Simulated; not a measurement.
# P_i (6-fold void) (−1) in a 54-atom cell of BP (F-43m)

One charge state (−1) of a self-interstitial in BP (F-43m), run in a cell of 54 host atoms with 1 P put in.

Method: plane-wave PAW DFT, r2SCAN and PBEsol; relaxation and single points of a defect supercell at fixed charge in a uniform background.

Report form: the programs' logs are mostly left out.

## Step 1: Set-up

The cell holds 55 atoms: 27 B and 28 P. Cell: a = 9.623 Å, b = 9.623 Å, c = 9.623 Å, α = 60.0°, β = 60.0°, γ = 60.0°. It derives from BP (space group F-43m). Nearest the centre at fractional (0.792, 0.125, 0.292): P55 at 0.00 Å, P38 at 1.88 Å, B3 at 1.88 Å, B45 at 1.88 Å, P50 at 1.88 Å, P20 at 1.88 Å, B39 at 1.88 Å, P52 at 2.95 Å. The cell carries charge −1.

Coordinates:

```xyz
55
Lattice="0.0000 6.8048 6.8048 6.8048 0.0000 6.8048 6.8048 6.8048 0.0000" Properties=species:S:1:pos:R:3 pbc="T T T"
B     0.0000    0.0000    0.0000
P     3.4024    3.4024    3.4024
B     2.2683    2.2683    0.0000
P     5.6707    5.6707    3.4024
B     4.5365    4.5365    0.0000
P     7.9389    7.9389    3.4024
B     2.2683    0.0000    2.2683
P     5.6707    3.4024    5.6707
B     4.5365    2.2683    2.2683
P     7.9389    5.6707    5.6707
B     6.8048    4.5365    2.2683
P    10.2072    7.9389    5.6707
B     4.5365    0.0000    4.5365
P     7.9389    3.4024    7.9389
B     6.8048    2.2683    4.5365
P    10.2072    5.6707    7.9389
B     9.0731    4.5365    4.5365
P    12.4755    7.9389    7.9389
B     0.0000    2.2683    2.2683
P     3.4024    5.6707    5.6707
B     2.2683    4.5365    2.2683
P     5.6707    7.9389    5.6707
B     4.5365    6.8048    2.2683
P     7.9389   10.2072    5.6707
B     2.2683    2.2683    4.5365
P     5.6707    5.6707    7.9389
B     4.5365    4.5365    4.5365
P     7.9389    7.9389    7.9389
B     6.8048    6.8048    4.5365
P    10.2072   10.2072    7.9389
B     4.5365    2.2683    6.8048
P     7.9389    5.6707   10.2072
B     6.8048    4.5365    6.8048
P    10.2072    7.9389   10.2072
B     9.0731    6.8048    6.8048
P    12.4755   10.2072   10.2072
B     0.0000    4.5365    4.5365
P     3.4024    7.9389    7.9389
B     2.2683    6.8048    4.5365
P     5.6707   10.2072    7.9389
B     4.5365    9.0731    4.5365
P     7.9389   12.4755    7.9389
B     2.2683    4.5365    6.8048
P     5.6707    7.9389   10.2072
B     4.5365    6.8048    6.8048
P     7.9389   10.2072   10.2072
B     6.8048    9.0731    6.8048
P    10.2072   12.4755   10.2072
B     4.5365    4.5365    9.0731
P     7.9389    7.9389   12.4755
B     6.8048    6.8048    9.0731
P    10.2072   10.2072   12.4755
B     9.0731    9.0731    9.0731
P    12.4755   12.4755   12.4755
P     2.8353    7.3719    6.2377
```

The host's dielectric constants go in as inputs: 9.31 for the electrons alone, 9.42 with the ions, computed on the host (DFPT, PBEsol, on the r2SCAN cell), and a cell off the functional's own equilibrium shifts the ionic part.

The cell's shortest repeat is 9.6 Å.

## Step 2: Geometry, r2SCAN

Each atom starts 0.05 Å or so off its site in a random direction: a symmetric start keeps its symmetry, and would miss off-centre moves and Jahn–Teller distortions. Forces are taken on a 2×2×2 shifted mesh. The cell holds 1 electron more than the neutral one, with a uniform background that keeps it neutral on the whole.

Input file qm1.relax/input.yaml:

```yaml
crystal:
  lattice:
    - [0.0, 2.26826757, 2.26826757]
    - [2.26826757, 0.0, 2.26826757]
    - [2.26826757, 2.26826757, 0.0]
  atoms:
    - { symbol: B, position: [0.0, 0.0, 0.0] }
    - { symbol: P, position: [0.75, 0.75, 0.75] }
  supercell: [3, 3, 3]
  defects:
    - { interstitial: { symbol: P, position: [0.791667, 0.125, 0.291667] } }
total_charge: -1
basis:
  ecutwfc: 500
  xc_grid: 2
hamiltonian:
  xc: r2scan
kpoints:
  mp_grid: { grid: [2, 2, 2], shift: [0.5, 0.5, 0.5] }
scf:
  occupations: { method: fixed }
  max_iter: 60
output:
  forces: true
  charged_corrections: { epsilon: 9.31, static_epsilon: 9.42 }
relax:
  f_tol: 0.02
  max_steps: 80
  random_displacement: { amplitude: 0.05, seed: 9549 }
checkpoint:
  write: "../qm1.relax.run"
  compress: false
  write_wavefunctions: true
  write_every: 100000
```

On the command line:

```bash
> dft run input.yaml --threads 4 --pin off --max-ram 7536MiB --backend cpu --events-out ev --progress --plain --runs-dir out
```

It took 4.7 min on 4 threads of Arm Neoverse V2, shared host; peak memory 3.1 GiB.

Relaxation path:

```csv
step,energy less that of the first step (eV),largest force component (eV/Å)
1,0.0000,9.5210
2,-3.5738,4.1458
3,-4.7089,1.2610
4,-5.2325,2.2419
5,-5.7603,1.9178
6,-5.9305,1.6850
7,-6.5494,0.8302
8,-6.8243,0.4067
9,-6.8400,0.4077
10,-6.8637,0.1231
11,-6.8658,0.0281
12,-6.8659,0.0105
```

The atoms that moved most (Å, from the sites as typed, ahead of the random displacement, the mean shift of all atoms taken out):

```csv
atom,dx,dy,dz,length
P20,-0.371,-0.880,-0.389,1.031
P55,0.198,-0.762,-0.156,0.803
B39,-0.077,0.322,-0.075,0.339
B43,-0.078,-0.260,0.097,0.288
B45,0.108,0.192,0.086,0.237
B27,0.106,-0.129,-0.064,0.179
P50,-0.073,0.150,-0.016,0.167
P24,-0.074,-0.088,0.034,0.120
```

The largest force component ends at 0.0105 eV/Å, within the tolerance of 0.02 eV/Å. The energy fell by 6.87 eV, counted from the randomly displaced start.

Neighbours of P55 at the end:

```csv
atom,distance (Å)
B45,1.844
B39,1.898
P20,1.987
P38,2.421
P50,2.501
B43,2.613
P42,2.737
B3,2.766
```

Among the bonds that opened: P20–B45 1.96 to 3.17 Å.

Among the atoms that came to bonding distance: P20–P2 2.42 Å (from 3.21).

## Step 3: Levels and charges at this geometry

This run also reports how far each state near the gap is spread.

Input file qm1.point/input.yaml:

```yaml
crystal:
  checkpoint: "../qm1.relax.run"
  host: checkpoint
total_charge: -1
basis:
  ecutwfc: 500
  xc_grid: 2
hamiltonian:
  xc: r2scan
kpoints:
  mp_grid: { grid: [2, 2, 2], shift: [0.5, 0.5, 0.5] }
scf:
  occupations: { method: fixed }
  max_iter: 60
output:
  forces: true
  eigenvalues: true
  charged_corrections:
    epsilon: 9.31
    static_epsilon: 9.42
    defect_position: [0.791667, 0.125, 0.291667]
  eigenstates: { localisation: true }
  populations: true
  band_densities: [{ bands: [v1, v1] }, { bands: [c1, c1] }]
  write_density: true
  write_potential: true
  volumetric_format: npy
checkpoint:
  read: "../qm1.relax.run"
  write: "../qm1.point.run"
  compress: false
  write_wavefunctions: false
  write_every: 100000
```

Elapsed: 27 s, on 4 threads; peak memory 2.6 GiB; 1.7 min of CPU time.

From eigenstates.tsv, first k-point; energies on the run's zero. The participation number counts the atoms that a state is spread over, of 55; bands count from 0.

```csv
spin,band,energy (eV),occupation,participation,largest share on,share
both,105,8.408,2.00,51.9,P20,0.03
both,106,8.856,2.00,20.0,P20,0.13
both,107,9.150,2.00,33.8,P55,0.07
both,108,9.189,2.00,48.0,P20,0.05
both,109,9.453,2.00,23.4,P55,0.12
both,110,9.676,2.00,14.5,P20,0.16
both,111,11.184,0.00,53.3,B39,0.03
both,112,11.376,0.00,51.6,P46,0.03
both,113,11.446,0.00,51.3,P40,0.03
both,114,11.525,0.00,50.3,P44,0.03
both,115,11.645,0.00,48.6,P28,0.03
```

Under r2SCAN at the first k-point of a 2×2×2 shifted mesh, the highest filled state is spread over 14 of 55 atoms, and the lowest empty one, 1.51 eV above it, is spread over 53 of 55 atoms.

Löwdin populations of the atoms near the centre, and their excess over far atoms of the same element, which can also hold differences between inequivalent host sites (the log counts sites from 0):

```csv
atom,distance from the centre (Å),electrons,excess
P55,0.81,4.644,0.403
B39,1.90,3.713,0.008
B3,1.96,3.699,-0.006
B45,1.96,3.761,0.056
P38,1.97,4.199,-0.042
P50,1.99,4.193,-0.049
P20,2.76,4.642,0.401
P42,2.87,4.268,0.027
```

Smooth density of the highest filled band in the ab plane at fractional z = 0.292, through the centre, with atoms of P and B within 0.45 Å of it.

Ten steps, logarithmic in the rise over the least value, from '0' (0.02 × 1e-2 Å⁻³) to '9' (4.72 × 1e-2 Å⁻³), each cell a mean:
```
542112223345555688888776544
432223233223455578876788644
432123333321233246654577623
432112333321123554321244455
642000122111124677520012577
741012222100123578863112578
741233443321012468875212467
544555445443211235554211245
366666434454321233442100112
456654222233321234443210012
344433566422222234443322113
322103788631013444433222113
431113688741002344433222223
554224567630001244454323443
676545665554322355666643566
788756777887644457888764578
878876777788765667888886578
766675565578766778876677468
654443344468987788866555535
333222454468998778977764443
321112454347999768998975344
421112355424677657999876334
531011235552244348998654225
531001223455422468998522124
```
Columns run along a (9.6 Å), rows up along b (9.6 Å). Atoms in or near the plane, at fractional coordinates: P at (0.24, 0.25), B at (0.01, 0.00), P at (0.25, 0.59), B at (0.00, 0.33), P at (0.26, 0.91), B at (0.01, 0.66), B at (0.34, 0.00), P at (0.59, 0.58), B at (0.31, 0.35), P at (0.59, 0.92), B at (0.34, 0.66), P at (0.93, 0.25), P at (0.92, 0.58), B at (0.68, 0.33) and more.

Smooth density of the lowest empty band in the ab plane at fractional z = 0.292, through the centre, with atoms of P and B within 0.45 Å of it.

Values in units of 1e-3 Å⁻³, 13 rows by 16 columns, each cell a mean:
```
2.5 2.3 3.0 2.9 3.4 2.7 2.0 1.2 1.0 2.5 3.8 3.1 3.2 4.3 3.1 3.6
3.3 1.5 3.1 5.5 2.3 2.7 2.1 2.7 4.1 2.8 5.4 3.4 1.5 2.7 1.6 2.5
1.7 1.4 2.1 4.0 2.7 2.3 3.5 3.6 4.4 3.1 1.9 3.8 2.1 1.0 1.1 1.5
2.1 0.7 1.1 1.8 2.0 2.8 5.1 3.4 2.7 3.1 2.6 3.2 2.8 1.1 1.2 3.0
3.5 2.1 1.0 0.8 1.1 1.3 2.9 2.6 1.7 2.4 2.9 2.9 2.4 1.0 1.4 3.5
3.1 1.7 1.1 1.1 2.1 2.8 1.6 2.2 4.8 4.2 5.0 2.7 2.1 2.9 2.5 4.0
2.7 1.0 0.5 1.8 3.0 2.7 1.4 1.2 2.8 3.1 3.7 3.1 1.7 2.0 2.2 3.0
4.7 3.0 1.8 2.8 3.9 1.4 0.6 0.7 1.2 2.3 4.2 6.1 4.0 1.8 1.1 2.6
3.4 2.9 1.9 3.5 5.1 2.7 1.5 1.2 1.3 2.4 8.8 9.7 5.4 3.8 2.1 2.0
1.4 1.9 2.5 2.6 3.0 2.4 2.5 2.0 2.3 2.7 2.9 4.3 2.2 4.2 2.8 2.2
3.8 2.6 3.5 3.4 1.5 1.9 3.1 5.4 3.2 2.2 3.3 3.0 5.4 4.8 6.0 4.4
4.6 3.6 2.2 1.4 1.9 4.3 3.4 3.1 2.9 1.3 3.8 5.7 6.1 4.4 2.5 2.5
4.3 5.9 2.9 1.8 2.7 5.6 5.9 2.5 1.0 1.1 5.3 8.0 2.8 1.5 1.8 2.3
```
Columns run along a (9.6 Å), rows up along b (9.6 Å). Atoms in or near the plane, at fractional coordinates: P at (0.24, 0.25), B at (0.01, 0.00), P at (0.25, 0.59), B at (0.00, 0.33), P at (0.26, 0.91), B at (0.01, 0.66), B at (0.34, 0.00), P at (0.59, 0.58), B at (0.31, 0.35), P at (0.59, 0.92), B at (0.34, 0.66), P at (0.93, 0.25), P at (0.92, 0.58), B at (0.68, 0.33) and more.

Electrostatic potential energy in the ab plane at fractional z = 0.292, through the centre, with atoms of P and B within 0.45 Å of it. With pseudopotentials it is smooth inside the atoms' cores, unlike the true potential.

Ten even steps from '_' (-53 eV) to '@' (12 eV), each cell a mean:
```
++==**%%**====**##**==##%%**----**%%##++**%%##++++##%%
%%%%%%%%**..__..**%%%%%%%%**..__..**%%%%##%%##::__::**
##@@@@@@%%--____--##@@@@@@%%==____--##@@@@@@%%==____::
**@@@@@@@@%%==::==##@@@@@@@@%%++--++##@@@@@@@@##--..::
##@@@@@@@@@@%%####%%@@@@@@@@@@@@%%%%%%@@@@@@@@@@%%****
%%@@@@@@@@@@@@%%%%%%@@@@@@@@@@@@%%##%%@@@@@@@@@@@@%%%%
==##@@@@@@@@@@%%++==**@@@@@@@@@@%%==--**@@@@@@@@@@%%**
::--##%%%%##%%%%++::--##%%%%%%%%%%++::--##%%%%%%%%%%**
++==**%%**--==**##++==**%%**====####++==##%%**====**##
%%%%%%%%**..__::**%%%%%%%%**..__::**%%%%%%%%**..__::**
%%@@@@@@%%--____==%%@@@@@@##--____==%%@@@@@@##--____==
%%@@@@@@@@##==--++%%@@@@@@@@##==::==##@@@@@@@@##==--==
%%@@@@@@@@@@%%####%%@@@@@@@@@@%%####%%@@@@@@@@@@%%####
%%@@@@@@@@@@@@##**%%@@@@@@@@@@@@@@%%%%%%@@@@@@@@@@%%##
==**@@@@@@@@%%**--==##@@@@@@@@@@@@##++**%%@@@@@@@@%%++
::--##%%%%%%%%##==::++%%@@@@@@@@@@%%++==**%%%%%%%%%%++
++++##%%++--==####****%%%%@@@@@@@@%%##**##%%##==--**##
%%%%%%%%++____--##%%%%%%##%%%%@@%%****##%%%%**::__..++
##@@@@@@##::__..++%%@@%%####%%%%##::..::**%%%%==____::
##@@@@@@@@##==--++%%@@@@%%%%%%%%%%--____::##%%%%++----
%%@@@@@@@@@@%%##%%%%@@@@@@@@@@@@@@##--__..++%%@@%%%%##
%%@@@@@@@@@@@@%%##%%@@@@@@@@@@@@@@@@##++++##%%@@@@%%%%
==**@@@@@@@@@@%%++--**@@@@@@@@@@@@%%%%%%%%%%@@@@@@%%**
::--##%%%%%%%%%%++::--##%%%%##%%@@%%**++##%%%%%%@@%%**
```
Columns run along a (9.6 Å; values clipped at the 3rd and 97th percentile), rows up along b (9.6 Å). Atoms in or near the plane, at fractional coordinates: P at (0.24, 0.25), B at (0.01, 0.00), P at (0.25, 0.59), B at (0.00, 0.33), P at (0.26, 0.91), B at (0.01, 0.66), B at (0.34, 0.00), P at (0.59, 0.58), B at (0.31, 0.35), P at (0.59, 0.92), B at (0.34, 0.66), P at (0.93, 0.25), P at (0.92, 0.58), B at (0.68, 0.33) and more.

## Step 4: Single point, PBEsol

PBEsol on the same structure is run to see how far the result rests on the functional, though not on the errors that semilocal functionals share. This run also reports how far each state near the gap is spread.

qm1.pbesol/input.yaml, as its differences from qm1.point/input.yaml of step 3:

```diff
@@ -5,6 +5,6 @@
 basis:
-  ecutwfc: 500
+  ecutwfc: 420
   xc_grid: 2
 hamiltonian:
-  xc: r2scan
+  xc: pbesol
 kpoints:
@@ -12,3 +12,3 @@
 scf:
-  occupations: { method: fixed }
+  occupations: { method: fermi_dirac, width: 0.01 }
   max_iter: 60
@@ -28,4 +28,3 @@
 checkpoint:
-  read: "../qm1.relax.run"
-  write: "../qm1.point.run"
+  write: "../qm1.pbesol.run"
   compress: false
```

It took 30 s on 4 threads; peak memory 2.2 GiB.

Under PBEsol at a 2×2×2 shifted mesh the largest force component on this structure is 0.29 eV/Å, so it isn't at rest in these settings.

Under PBEsol at the first k-point of a 2×2×2 shifted mesh, the highest filled state is spread over 15 of 55 atoms, and the lowest empty one, 1.28 eV above it, is spread over 53 of 55 atoms.

(Continued in part 2 of 2.)

[Logs are printed without paths, hosts, clocks, repeated set-up lines and the standing remarks that a program may print on its own settings, such as how far it seeks lower states.]

[Hosts, paths, dates, database ids (printed as entryN), source tags and the programs' standing remarks are cut or masked in the printed files.]

[A defect's name tells the site on which it was built; relaxed atoms can leave that site.]

[For some hosts the program warned that the k-mesh of the response run may be too coarse for force constants and the static dielectric constant; such warnings are not shown here.]
